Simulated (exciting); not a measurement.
# BN: the B K edge from the Bethe–Salpeter equation

Wanted: the near-edge spectrum and the bound core excitons at the B K edge of BN.

Main program and level: exciting sodium; X-ray absorption, core-level Bethe-Salpeter equation, exchange and statically screened direct term, Tamm-Dancoff, all-electron LAPW+lo PBE.

This is a report of a sequence of runs, with most program output left out.

The database entry behind the starting cell has ideal inner coordinates that were not refined, so it need not match the best structure at ambient conditions.

## (1) Starting point

The structure is hexagonal, space group P6_3mc (No. 186). The conventional cell has a = 2.536 Å, b = 2.536 Å, c = 4.199 Å, α = 90.00°, β = 90.00°, γ = 120.00°. Nearest to N lie 4 B at 1.56 to 1.57 Å. Nearest to B lie 4 N at 1.56 to 1.57 Å. Farther neighbours and most contacts between anions are not listed.

As a file:

```cif
data_structure
_symmetry_space_group_name_H-M 'P 1'
_symmetry_Int_Tables_number 1
_cell_length_a 2.5360
_cell_length_b 2.5360
_cell_length_c 4.1990
_cell_angle_alpha 90.000
_cell_angle_beta 90.000
_cell_angle_gamma 120.000
_cell_volume 23.39
loop_
_atom_site_label
_atom_site_type_symbol
_atom_site_fract_x
_atom_site_fract_y
_atom_site_fract_z
_atom_site_occupancy
N1 N 0.33333 0.66667 0.87500 1
N2 N 0.66667 0.33333 0.37500 1
B3 B 0.33333 0.66667 0.50000 1
B4 B 0.66667 0.33333 0.00000 1
```

Differences between curves are given as r.m.s. difference over r.m.s. height.

## (2) The self-consistent potential

The species files are the program's own, with muffin-tin radii set in the input.

input.xml

```
<input>
  <title>BN</title>
  <structure speciespath="." autormt="false" epslat="1.0e-5">
    <crystal>
      <basevect>4.7923454512 0.0000000000 0.0000000000</basevect>
      <basevect>-2.3961727256 4.1502929044 0.0000000000</basevect>
      <basevect>0.0000000000 0.0000000000 7.9349599958</basevect>
    </crystal>
    <species speciesfile="N.xml" rmt="1.426">
      <atom coord="0.3333333333 0.6666666667 0.8750000000"/>
      <atom coord="0.6666666667 0.3333333333 0.3750000000"/>
    </species>
    <species speciesfile="B.xml" rmt="1.426">
      <atom coord="0.3333333333 0.6666666667 0.5000000000"/>
      <atom coord="0.6666666667 0.3333333333 0.0000000000"/>
    </species>
  </structure>
  <groundstate do="fromscratch" xctype="GGA_PBE" ngridk="7 7 4" rgkmax="7" gmaxvr="15" nempty="8" swidth="0.001" maxscl="100" epsengy="1e-5"/>
</input>
```

Command:

```
$ OMP_NUM_THREADS=1 mpirun -n 2 exciting
```

Run time: 34 s. Hardware: 2 MPI ranks of Arm Neoverse V1, shared host.

The mesh shows a gap of 5.61 eV. Core levels (Dirac, from the valence top):

```tsv
atom	level	energy (eV)
N	1s1/2	-375.3
B	1s1/2	-172.7
```

## (3) A richer basis for the empty states

Each species file gets more local orbitals, built from u and its energy derivative at 0.15 Ha and u at 0.9 Ha.

input.xml is that of step 2.

SPECIES.xml, added lines

```
<lo l="L">  <!-- L = 0, 1, 2 -->
  <wf matchingOrder="0" trialEnergy="0.1500" searchE="false"/>
  <wf matchingOrder="1" trialEnergy="0.1500" searchE="false"/>
  <wf matchingOrder="0" trialEnergy="0.9000" searchE="false"/>
</lo>
```

Command:

```
$ OMP_NUM_THREADS=1 mpirun -n 2 exciting
```

The job ended after 38 s (2 MPI ranks).

Against the first ground state the total energy moves by -2 meV an atom and the gap by 0.00 eV.

## (4) Screening, kernels and BSE for B atom 3

The absorber has 4 N at 1.56 Å (tetrahedral, site symmetry 3m).

input.xml, as its differences from that of step 3:

```diff
@@ -17,3 +17,20 @@
   </structure>
-  <groundstate do="fromscratch" xctype="GGA_PBE" ngridk="7 7 4" rgkmax="7" gmaxvr="15" nempty="8" swidth="0.001" maxscl="100" epsengy="1e-5"/>
+  <groundstate do="skip" xctype="GGA_PBE" ngridk="7 7 4" rgkmax="7" gmaxvr="15" nempty="8" swidth="0.001" maxscl="100" epsengy="1e-5"/>
+  <xs xstype="BSE" ngridk="6 6 3" ngridq="6 6 3" vkloff="0.097 0.273 0.493" rgkmax="7" nempty="16" gqmax="3" lmaxapwwf="5" lmaxemat="2" broad="0.01654" tevout="true">
+    <energywindow intv="6.112 7.729" points="440"/>
+    <screening screentype="full" nempty="30"/>
+    <BSE xas="true" xasspecies="2" xasatom="1" xasedge="K" bsetype="singlet" nstlxas="1 12"/>
+    <qpointset>
+      <qpoint>0 0 0</qpoint>
+    </qpointset>
+    <plan>
+      <doonly task="xsgeneigvec"/>
+      <doonly task="writepmatxs"/>
+      <doonly task="scrgeneigvec"/>
+      <doonly task="scrwritepmat"/>
+      <doonly task="screen"/>
+      <doonly task="scrcoulint"/>
+      <doonly task="exccoulint"/>
+    </plan>
+  </xs>
 </input>
```

input.xml for the last start (plan only)

```
  <plan>
    <doonly task="bse"/>
  </plan>
```

Command:

```
$ OMP_NUM_THREADS=1 mpirun -n 2 exciting
$ OMP_NUM_THREADS=2 exciting
```

The job ended after 9.5 min (2 MPI ranks).

Wall time by task: xsgeneigvec 9.1 s, writepmatxs 7.2 s, scrgeneigvec 8.9 s, scrwritepmat 3.1 s, screen 2.1 min, scrcoulint 3.9 min, exccoulint 2.6 min, bse 20 s.

The B K spectrum of B atom 3 (energy from the Kohn–Sham onset, core level to the lowest empty state found on the meshes used, 178.31 eV; the ground-state mesh sets it, and the shifted mesh has its lowest transition 0.49 eV above it; Im ε scaled to the maximum of the singlet run; cut below the end of the band set):

```tsv
E (eV)	isotropic	ε ⊥ c	ε ∥ c
-4.5	0.02	0.02	0.02
-4.0	0.02	0.02	0.02
-3.5	0.03	0.03	0.03
-3.0	0.05	0.05	0.05
-2.5	0.07	0.07	0.07
-2.0	0.12	0.13	0.12
-1.5	0.27	0.29	0.24
-1.0	0.74	0.79	0.63
-0.5	0.89	0.74	1.20
0.0	0.46	0.42	0.55
0.5	0.30	0.28	0.32
1.0	0.27	0.27	0.28
1.5	0.24	0.24	0.24
2.0	0.22	0.22	0.21
2.5	0.20	0.22	0.18
3.0	0.18	0.19	0.15
3.5	0.19	0.21	0.16
4.0	0.16	0.18	0.14
4.5	0.13	0.14	0.11
5.0	0.11	0.12	0.09
5.5	0.11	0.12	0.08
6.0	0.12	0.14	0.10
6.5	0.13	0.13	0.11
7.0	0.10	0.10	0.10
7.5	0.08	0.08	0.09
8.0	0.07	0.07	0.07
8.5	0.07	0.08	0.06
9.0	0.07	0.08	0.06
9.5	0.07	0.07	0.06
10.0	0.06	0.06	0.06
10.5	0.05	0.05	0.04
11.0	0.04	0.04	0.04
11.5	0.05	0.04	0.05
12.0	0.05	0.04	0.05
12.5	0.06	0.06	0.07
13.0	0.08	0.07	0.10
13.5	0.09	0.08	0.12
```

Maxima (height): -0.7 eV (1.00) and 3.6 eV (0.20).

The Hamiltonian has 2592 rows. The lowest groups of eigenvalues and the brightest ones, on the scale above (the program counts from the shifted mesh's onset, 0.49 eV higher). Core spinors bring spin-forbidden partners, so dark means forbidden by spin or by symmetry, and the shifted mesh splits states that symmetry would keep together:

```tsv
energy (eV)	states within 10 meV	relative strength
-1.019	1	dark
-1.001	1	dark
-0.892	1	dark
-0.799	1	0.77
-0.782	1	0.77
-0.562	1	1.00
-0.039	2	0.062
-0.002	2	0.063
0.019	1	0.095
3.627	1	0.042
```

## (5) Independent particles

input.xml, as its differences from that of step 4:

```diff
@@ -21,3 +21,3 @@
     <screening screentype="full" nempty="30"/>
-    <BSE xas="true" xasspecies="2" xasatom="1" xasedge="K" bsetype="singlet" nstlxas="1 12"/>
+    <BSE xas="true" xasspecies="2" xasatom="1" xasedge="K" bsetype="IP" nstlxas="1 12"/>
     <qpointset>
@@ -26,9 +26,3 @@
     <plan>
-      <doonly task="xsgeneigvec"/>
-      <doonly task="writepmatxs"/>
-      <doonly task="scrgeneigvec"/>
-      <doonly task="scrwritepmat"/>
-      <doonly task="screen"/>
-      <doonly task="scrcoulint"/>
-      <doonly task="exccoulint"/>
+      <doonly task="bse"/>
     </plan>
```

Command:

```
$ OMP_NUM_THREADS=2 exciting
```

The job ended after 1.5 s (2 threads).

Maxima (height): 3.6 eV (0.22), 5.4 eV (0.30), 7.7 eV (0.27) and 10.8 eV (0.20). The spectrum differs from the singlet run by 96 % r.m.s. The highest maximum lies at 5.4 eV (0.30), against -0.7 eV (1.00).

## (6) Exchange alone

input.xml, as its differences from that of step 5:

```diff
@@ -21,3 +21,3 @@
     <screening screentype="full" nempty="30"/>
-    <BSE xas="true" xasspecies="2" xasatom="1" xasedge="K" bsetype="IP" nstlxas="1 12"/>
+    <BSE xas="true" xasspecies="2" xasatom="1" xasedge="K" bsetype="RPA" nstlxas="1 12"/>
     <qpointset>
```

Command:

```
$ OMP_NUM_THREADS=2 exciting
```

It took 20 s on 2 threads.

Maxima (height): 3.7 eV (0.18), 5.6 eV (0.27), 7.8 eV (0.26) and 10.9 eV (0.21). Against the independent-particle run the r.m.s. difference is 10 %. The highest maximum lies at 5.6 eV (0.27), against 5.4 eV (0.30).

## (7) Broadening

Changed against the first singlet run: half width (eV) from 0.45 to 1.35.

input.xml, as its differences from that of step 6:

```diff
@@ -18,6 +18,6 @@
   <groundstate do="skip" xctype="GGA_PBE" ngridk="7 7 4" rgkmax="7" gmaxvr="15" nempty="8" swidth="0.001" maxscl="100" epsengy="1e-5"/>
-  <xs xstype="BSE" ngridk="6 6 3" ngridq="6 6 3" vkloff="0.097 0.273 0.493" rgkmax="7" nempty="16" gqmax="3" lmaxapwwf="5" lmaxemat="2" broad="0.01654" tevout="true">
+  <xs xstype="BSE" ngridk="6 6 3" ngridq="6 6 3" vkloff="0.097 0.273 0.493" rgkmax="7" nempty="16" gqmax="3" lmaxapwwf="5" lmaxemat="2" broad="0.04961" tevout="true">
     <energywindow intv="6.112 7.729" points="440"/>
     <screening screentype="full" nempty="30"/>
-    <BSE xas="true" xasspecies="2" xasatom="1" xasedge="K" bsetype="RPA" nstlxas="1 12"/>
+    <BSE xas="true" xasspecies="2" xasatom="1" xasedge="K" bsetype="singlet" nstlxas="1 12"/>
     <qpointset>
```

Command:

```
$ OMP_NUM_THREADS=2 exciting
```

Elapsed: 20 s, on 2 threads.

The spectrum differs from the singlet run by 43 % r.m.s. The highest maximum lies at -0.6 eV (0.41), against -0.7 eV (1.00). Only the width of each line changes; the area stays. A table step wider than the lines misses their tops.

```tsv
E (eV)	first run	this run
-10.0	0.00	0.01
-9.0	0.00	0.01
-8.0	0.01	0.02
-7.0	0.01	0.02
-6.0	0.01	0.03
-5.0	0.01	0.04
-4.0	0.02	0.06
-3.0	0.05	0.11
-2.0	0.12	0.21
-1.0	0.74	0.38
0.0	0.46	0.37
1.0	0.27	0.27
2.0	0.22	0.22
3.0	0.18	0.19
4.0	0.16	0.16
5.0	0.11	0.13
6.0	0.12	0.12
7.0	0.10	0.10
8.0	0.07	0.08
9.0	0.07	0.07
10.0	0.06	0.07
11.0	0.04	0.06
12.0	0.05	0.06
13.0	0.08	0.07
```

## (8) Local-field cutoff

Changed against the first singlet run: cutoff of the screened term (bohr⁻¹) from 3 to 4.

input.xml, as its differences from that of step 7:

```diff
@@ -18,3 +18,3 @@
   <groundstate do="skip" xctype="GGA_PBE" ngridk="7 7 4" rgkmax="7" gmaxvr="15" nempty="8" swidth="0.001" maxscl="100" epsengy="1e-5"/>
-  <xs xstype="BSE" ngridk="6 6 3" ngridq="6 6 3" vkloff="0.097 0.273 0.493" rgkmax="7" nempty="16" gqmax="3" lmaxapwwf="5" lmaxemat="2" broad="0.04961" tevout="true">
+  <xs xstype="BSE" ngridk="6 6 3" ngridq="6 6 3" vkloff="0.097 0.273 0.493" rgkmax="7" nempty="16" gqmax="4" lmaxapwwf="5" lmaxemat="2" broad="0.01654" tevout="true">
     <energywindow intv="6.112 7.729" points="440"/>
@@ -26,3 +26,5 @@
     <plan>
-      <doonly task="bse"/>
+      <doonly task="xsgeneigvec"/>
+      <doonly task="screen"/>
+      <doonly task="scrcoulint"/>
     </plan>
```

input.xml for the exchange start (cutoff and plan only)

```
  gqmax="3"
  <plan>
    <doonly task="exccoulint"/>
  </plan>
```

input.xml for the last start (plan only)

```
  <plan>
    <doonly task="bse"/>
  </plan>
```

Command:

```
$ OMP_NUM_THREADS=1 mpirun -n 2 exciting
$ OMP_NUM_THREADS=1 mpirun -n 2 exciting
$ OMP_NUM_THREADS=2 exciting
```

Elapsed: 16 min, on 2 MPI ranks.

Wall time by task: xsgeneigvec 8.9 s, screen 4.6 min, scrcoulint 8.3 min, exccoulint 2.6 min, bse 20 s.

Against the singlet run the r.m.s. difference is 22 %. Moving the earlier curve by -0.2 eV leaves 7 %. The highest maximum lies at -0.9 eV (1.09), against -0.7 eV (1.00). The first bright state moves from -0.80 to -0.96 eV. The kernels miss the short-range part of the Coulomb interaction, its components above their cutoff.

```tsv
E (eV)	first run	this run
-4.0	0.02	0.03
-3.0	0.05	0.05
-2.0	0.12	0.17
-1.0	0.74	1.02
0.0	0.46	0.37
1.0	0.27	0.25
2.0	0.22	0.20
3.0	0.18	0.16
4.0	0.16	0.15
5.0	0.11	0.10
6.0	0.12	0.12
7.0	0.10	0.09
8.0	0.07	0.07
9.0	0.07	0.07
10.0	0.06	0.06
11.0	0.04	0.04
12.0	0.05	0.05
13.0	0.08	0.08
```

## (9) A changed run

In this try the input is made faulty on purpose, to show what that does.

input.xml, as its differences from that of step 8:

```diff
@@ -18,3 +18,3 @@
   <groundstate do="skip" xctype="GGA_PBE" ngridk="7 7 4" rgkmax="7" gmaxvr="15" nempty="8" swidth="0.001" maxscl="100" epsengy="1e-5"/>
-  <xs xstype="BSE" ngridk="6 6 3" ngridq="6 6 3" vkloff="0.097 0.273 0.493" rgkmax="7" nempty="16" gqmax="4" lmaxapwwf="5" lmaxemat="2" broad="0.01654" tevout="true">
+  <xs xstype="BSE" ngridk="4 4 2" ngridq="4 4 2" vkloff="0 0 0" rgkmax="7" nempty="16" gqmax="3" lmaxapwwf="5" lmaxemat="2" broad="0.01654" tevout="true">
     <energywindow intv="6.112 7.729" points="440"/>
@@ -27,4 +27,8 @@
       <doonly task="xsgeneigvec"/>
+      <doonly task="writepmatxs"/>
+      <doonly task="scrgeneigvec"/>
+      <doonly task="scrwritepmat"/>
       <doonly task="screen"/>
       <doonly task="scrcoulint"/>
+      <doonly task="exccoulint"/>
     </plan>
```

input.xml for the last start (plan only)

```
  <plan>
    <doonly task="bse"/>
  </plan>
```

Command:

```
$ OMP_NUM_THREADS=1 mpirun -n 2 exciting
$ OMP_NUM_THREADS=2 exciting
```

Elapsed: 1.7 min, on 2 MPI ranks.

The input has a fault: a coarse mesh through the zone centre samples only symmetric points. In all it changes the k mesh from 6×6×3 to 4×4×2 and mesh offset from shifted to 0 0 0. The spectrum differs from the singlet run by 22 % r.m.s. The highest maximum lies at -0.9 eV (0.88), against -0.7 eV (1.00). The first bright state moves from -0.80 to -0.93 eV. The lowest bare transition of this run lies at 0.72 eV, against 0.49. A coarse mesh samples few band energies, and it inflates the long-range part of the attraction. Symmetric points repeat the same band energies.

```tsv
E (eV)	first run	this run
-4.0	0.02	0.02
-3.0	0.05	0.05
-2.0	0.12	0.14
-1.0	0.74	0.82
0.0	0.46	0.35
1.0	0.27	0.30
2.0	0.22	0.20
3.0	0.18	0.27
4.0	0.16	0.17
5.0	0.11	0.12
6.0	0.12	0.13
7.0	0.10	0.08
8.0	0.07	0.09
9.0	0.07	0.05
10.0	0.06	0.05
11.0	0.04	0.03
12.0	0.05	0.05
13.0	0.08	0.07
```

## (10) From independent particles to the full kernel

```tsv
level	curve passes 0.15 (eV)	highest maximum (eV)	its height
IP	2.3	5.4	0.30
RPA	3.1	5.6	0.27
singlet	-1.8	-0.7	1.00
```

```tsv
E (eV)	IP	RPA	singlet
-4.0	0.00	0.00	0.02
-3.0	0.01	0.00	0.05
-2.0	0.01	0.01	0.12
-1.0	0.01	0.01	0.74
0.0	0.02	0.02	0.46
1.0	0.07	0.05	0.27
2.0	0.14	0.11	0.22
3.0	0.18	0.15	0.18
4.0	0.20	0.18	0.16
5.0	0.28	0.24	0.11
6.0	0.24	0.24	0.12
7.0	0.21	0.20	0.10
8.0	0.26	0.26	0.07
9.0	0.18	0.19	0.07
10.0	0.18	0.18	0.06
11.0	0.19	0.21	0.04
12.0	0.11	0.13	0.05
13.0	0.08	0.08	0.08
```

## (11) Outcome

```
absorber and edge   : B K, atom 3
surroundings        : 4 N at 1.56 Å (tetrahedral, site symmetry 3m)
first bright state  : -0.80 eV from the Kohn–Sham onset, on this mesh
highest maximum     : -0.7 eV
cost of the BSE run : 9.5 min on 2 MPI ranks of Arm Neoverse V1, shared host; the last task ran on as many threads
```

Is a core exciton bound? Yes on this mesh: the first bright state (over 5 % of the brightest) lies at -0.80 eV from the Kohn–Sham onset and at -1.28 eV from the lowest bare transition of its own mesh; weaker or dark states reach down to -1.02 eV. Changing the half width (eV) from 0.45 to 1.35 alters the spectrum by 43 % r.m.s. Changing the cutoff of the screened term (bohr⁻¹) from 3 to 4 alters the spectrum by 22 % r.m.s. Exchange alone changes the independent-particle spectrum by 10 % r.m.s. With 108 k points the binding energies are rough. Exchange and the short-range direct term aren't converged in the kernel cutoff. The zero comes from the unshifted 7×7×4 ground-state mesh; it is exact only where the band minimum lies on that mesh. The Kohn–Sham onset, 178 eV, is no photon energy (tabulated edge of the element: 188 eV): the scale needs a rigid shift. No quasiparticle correction widens the gap or stretches the bands. Vibrations and energy-dependent lifetimes are left out. The structure is a published determination, not relaxed.

[Logs are printed without paths, hosts, clocks, repeated set-up lines and the standing remarks that a program may print on its own settings, such as how far it seeks lower states.]

[Hosts, paths, dates, database ids (printed as entryN), source tags and the programs' standing remarks are cut or masked in the printed files.]
